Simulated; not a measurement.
# How fast states decay through SnPbO3, part 3 of 3

How good a tunnel barrier is SnPbO3, and along which direction does it leak most?

PBE DFT, plane waves, PAW files (the session's first sound run).

So far, decay constant at the filling level, zone centre (Å⁻¹): step 3 (complex bands) 0.159; step 6 (complex bands under strain, strain -0.03) 0.249; step 8 (the same cell, other settings) 0.159.

## (9) A repeat with changed settings

This step: PBE DFT, plane waves, PAW files; complex bands by layer matching along the plane's normal; changed: accuracy = "medium", basis.ecutrho_ratio = 12, scf.algorithm = "direct_min".

This run repeats an earlier one, its twin (the complex run, plane (110)), with three settings changed (scf.algorithm, accuracy, basis.ecutrho_ratio; files written aside). It is meant to test whether the numerical route changes the result or only the time, how the run responds and whether the cutoff of the density is converged. Where the input is shown as a difference, that is against the step before, not the twin.

Input file input.yaml:

```yaml
crystal:
  lattice:
    - [4.127671, 0.0, 0.0]
    - [0.0, 5.8374083092, 0.0]
    - [0.0, 2.9187041546, 2.9187041546]
  atoms:
    - { symbol: Sn, position: [0.5, 0.5, 0.0] }
    - { symbol: Pb, position: [0.0, 0.0, 0.0] }
    - { symbol: O, position: [0.0, 0.5, 0.0] }
    - { symbol: O, position: [0.5, 0.5, 0.5] }
    - { symbol: O, position: [0.5, 0.0, 0.5] }
kpoints:
  mp_grid: { grid: [8, 8, 8] }
scf:
  occupations: { method: fixed }
  algorithm: direct_min
hamiltonian:
  xc: pbe
output:
  eigenvalues: true
  transmission:
    leads: [[0, 0]]
    kpoints: [[0.0, 0.0], [-0.5, -0.4896], [0.5, 0.0]]
    e_range: [-1.0, 2.0]
    de: 0.06
accuracy: medium
basis:
  ecutrho_ratio: 12
```

Started as:

```bash
dft run input.yaml --threads 2 --pin off --max-ram 4096MiB --backend cpu --events-out ev --progress --plain --runs-dir out
```

Numbers of over 12 decimals in the logs are rounded to 6 here.

The program printed:

```text
[...]
davidson cushion auto → on  (no smearing: the cushion is to keep the highest requested band from converging to the state above it; pin scf.eigensolver.cushion to override)
Crystal: 5 atoms, lattice volume = 70.326 Å³
Basis set: ecut = 420 eV, 1357 PW (Γ)
Bands: 28, of which v1, the nominal top of the filled ones, is band 23 counted from 1 (22 counted from 0)
Symmetry: 48 space group operations
[...]
k-points: 35 of 512
[...]
SCF iter   1: F=—  HF=-19632.103307 eV  |F-HF|=—  |Δ(HF+E_count)|=         —  Δρ=1.49e-3  dr2=7.41e-4  ethr=1.77e-3  ⟨swp⟩=9.0  Hψ=4490  notcnv=0
[...]
SCF iter   5: F=-19632.106437 eV  HF=-19632.106437 eV  |F-HF|=1.11e-8  |Δ(HF+E_count)|=   1.07e-6  Δρ=5.44e-6  dr2=1.30e-8  ethr=5.25e-9  ⟨swp⟩=3.9  Hψ=2402  notcnv=0  defer=36
SCF 1 converged in 5 iterations: F = -19632.106437 eV  dr2 = 1.30e-8
[...]
transmission: 4 of 12 steps passed
transmission: 8 of 12 steps passed
transmission: 12 of 12 steps passed
SCF converged after 5 iterations
Stability not checked: this state was not tested for a lower state beside it, because a direct minimisation reached the state, and no test of it is asked (direct_minimisation; see scf.lower_state_search)
Free energy (F): -19632.106437 eV
[...]
Internal energy: -19632.106437 eV  (E = F + TS)
E sigma→0 (E₀):  -19632.106437 eV
Fermi energy:    9.592494 eV
[...]
--- Band table (eV; the first three rows and the last of 35) ---
  k-point 0: bands = [... 19 lower, 8.3055, 8.5781, 8.5781, 8.5781, 10.5974, 16.3375, 16.3375, 16.3375, ... 1 higher]
  k-point 1: bands = [... 19 lower, 8.2986, 8.5130, 8.5421, 8.6567, 11.5552, 15.3093, 15.7192, 16.0024, ... 1 higher]
  k-point 2: bands = [... 19 lower, 8.2436, 8.4574, 8.8764, 8.9676, 13.1331, 14.3047, 14.9264, 15.2653, ... 1 higher]
  k-point 34: bands = [... 19 lower, 8.8110, 9.5667, 9.5667, 9.5667, 15.6671, 15.6671, 15.6671, 16.6495, ... 1 higher]
--- Transmission ---
  basis      : 203 plane waves across, 4 finite elements along
  points     : 3, as listed
[...]
crystal 0  : Sn1Pb1O3, at the sites [0, 0], period 2.9187 Å: whole cells are its period
[...]
channels       : 0.000000e0 a spin
[...]
slowest decay  : 0.1586 /Å at (0.0000, 0.0000)
```

The job ended after 62 s (2 threads of Arm Neoverse N1, shared host; peak memory 0.61 GiB).

This step gave:

```
free energy                                               : -19632.1064 eV
Fermi energy                                              : 9.592 eV
gap on the k-mesh                                         : 1.005 eV
level to which the leads are filled                       : 0.5024 eV from the Fermi level
decay constant at the filling level, zone centre          : 0.1586 Å⁻¹
decay constant at the filling level, slowest listed point : 0.1586 Å⁻¹
```

K parallel (0, 0); values up to 1.5 1/Å, a degenerate pair printed once or twice; energies at which all values exceed this have no row. The Im kz of the slowest decaying states by energy, zero at the highest filled level on the SCF mesh:

```csv
energy (eV),decay 1 (Å⁻¹),decay 2 (Å⁻¹),decay 3 (Å⁻¹),decay 4 (Å⁻¹)
-1.00,0.0804,0.168,0.217,0.333
-0.88,0.171,0.248,0.298,0.416
-0.70,0.130,0.197,0.393,0.462
-0.52,0.133,0.207,0.213,0.460
-0.40,0.192,0.209,0.253,0.496
-0.28,0.209,0.227,0.287,0.524
-0.10,0.205,0.261,0.336,0.540
0.02,0.0740,0.200,0.277,0.368
0.08,0.141,0.196,0.284,0.384
0.20,0.188,0.210,0.295,0.415
0.32,0.178,0.252,0.305,0.446
0.50,0.159,0.293,0.315,0.488
0.68,0.131,0.322,0.323,0.524
0.80,0.106,0.327,0.337,0.546
0.92,0.0697,0.330,0.350,0.566
1.10,0.333,0.366,0.580,0.592
1.28,0.335,0.379,0.579,0.614
1.40,0.335,0.387,0.577,0.628
1.52,0.334,0.394,0.575,0.640
1.70,0.332,0.403,0.571,0.655
1.88,0.329,0.411,0.566,0.669
2.00,0.326,0.415,0.561,0.676
```

K parallel (0, 0). The Re kz of states that move upwards by energy, zero at the highest filled level on the SCF mesh:

```csv
energy (eV),channel 1 (Å⁻¹),channel 2 (Å⁻¹),channel 3 (Å⁻¹)
-1.00,0.137,0.372,0.872
-0.88,0.336,0.444,0.951
-0.70,-0.914,0.486,0.551
-0.58,0.569,-,-
-0.40,0.687,-,-
-0.28,0.767,-,-
-0.16,0.855,-,-
0.02,-,-,-
0.14,-,-,-
0.26,-,-,-
0.44,-,-,-
0.56,-,-,-
0.74,-,-,-
0.86,-,-,-
0.98,-,-,-
1.16,0.0979,-,-
1.28,0.133,-,-
1.40,0.161,-,-
1.58,0.199,-,-
1.70,0.222,-,-
1.88,0.255,-,-
2.00,0.276,-,-
```

K parallel (-0.5, -0.4896); values up to 1.5 1/Å, a degenerate pair printed once or twice; energies at which all values exceed this have no row. Im kz of the slowest decaying states against energy, zero at the highest filled level on the SCF mesh:

```csv
energy (eV),decay 1 (Å⁻¹),decay 2 (Å⁻¹),decay 3 (Å⁻¹),decay 4 (Å⁻¹)
-1.000,0.0206,0.0397,0.0774,0.0798
-0.820,1.34,1.35,1.36,-
-0.580,0.0955,0.106,0.158,0.254
-0.400,0.0485,0.0735,0.156,0.169
-0.220,0.230,0.237,0.251,0.398
0.020,0.104,0.284,0.289,0.294
0.200,0.296,0.319,0.321,0.324
0.380,0.314,0.346,0.348,0.425
0.620,0.328,0.371,0.373,0.529
0.800,0.336,0.386,0.387,0.592
0.980,0.342,0.398,0.399,0.645
1.220,0.347,0.410,0.411,0.706
1.400,0.349,0.417,0.417,0.746
1.580,0.350,0.422,0.422,0.780
1.820,0.349,0.425,0.426,0.819
2.000,0.347,0.426,0.427,0.832
```

K parallel (0.5, 0); values up to 1.5 1/Å, a degenerate pair printed once or twice; energies at which all values exceed this have no row. Im kz of the slowest decaying states against energy, zero at the highest filled level on the SCF mesh:

```csv
energy (eV),decay 1 (Å⁻¹),decay 2 (Å⁻¹),decay 3 (Å⁻¹),decay 4 (Å⁻¹)
-1.00,0.0188,0.236,0.880,1.03
-0.88,0.0199,0.0652,0.828,1.01
-0.70,0.0954,0.155,0.163,0.747
-0.52,0.173,0.201,0.289,0.657
-0.40,0.214,0.224,0.348,0.584
-0.28,0.187,0.242,0.254,0.397
-0.10,0.263,0.324,0.381,0.461
0.02,0.104,0.131,0.202,0.274
0.08,0.150,0.197,0.279,0.306
0.20,0.200,0.283,0.287,0.404
0.32,0.231,0.294,0.345,0.408
0.50,0.263,0.301,0.411,0.415
0.68,0.286,0.305,0.412,0.469
0.80,0.299,0.306,0.412,0.499
0.92,0.305,0.310,0.411,0.525
1.10,0.303,0.324,0.409,0.557
1.28,0.297,0.337,0.407,0.584
1.40,0.292,0.344,0.404,0.599
1.52,0.285,0.350,0.402,0.613
1.70,0.272,0.359,0.398,0.630
1.88,0.255,0.366,0.392,0.644
2.00,0.240,0.371,0.388,0.652
```

The least decay constant is 0.159 Å⁻¹ against 0.159 Å⁻¹ in the twin: no change within 1 %.

## (10) What came out

```yaml
band_gap: 1.00 eV
least_decay_constant_at_mid_gap_normal_to_110: 0.159 Å⁻¹
least_decay_constant_on_a_mesh_normal_to_110: 0.159 Å⁻¹
least_decay_constant_strain_minus_0p03: 0.249 Å⁻¹
```

What this shows: With PBE, the slowest decay at the wavevectors tried is κ = 0.159 Å⁻¹, normal to (110). Through such a film the transmission near mid-gap falls as exp(−2κd), a factor of ten every 7.3 Å. A free electron under a barrier of half the gap would need a mass of 0.19 mₑ to decay at this rate. A semilocal functional narrows gaps, while spin-orbit coupling, left out here, narrows them in compounds of heavy elements, so the error in κ can go either way.

[Logs are printed without paths, hosts, clocks, repeated set-up lines and the standing remarks that a program may print on its own settings, such as how far it seeks lower states.]

[Hosts, paths, dates, database ids (printed as entryN), source tags and the programs' standing remarks are cut or masked in the printed files.]
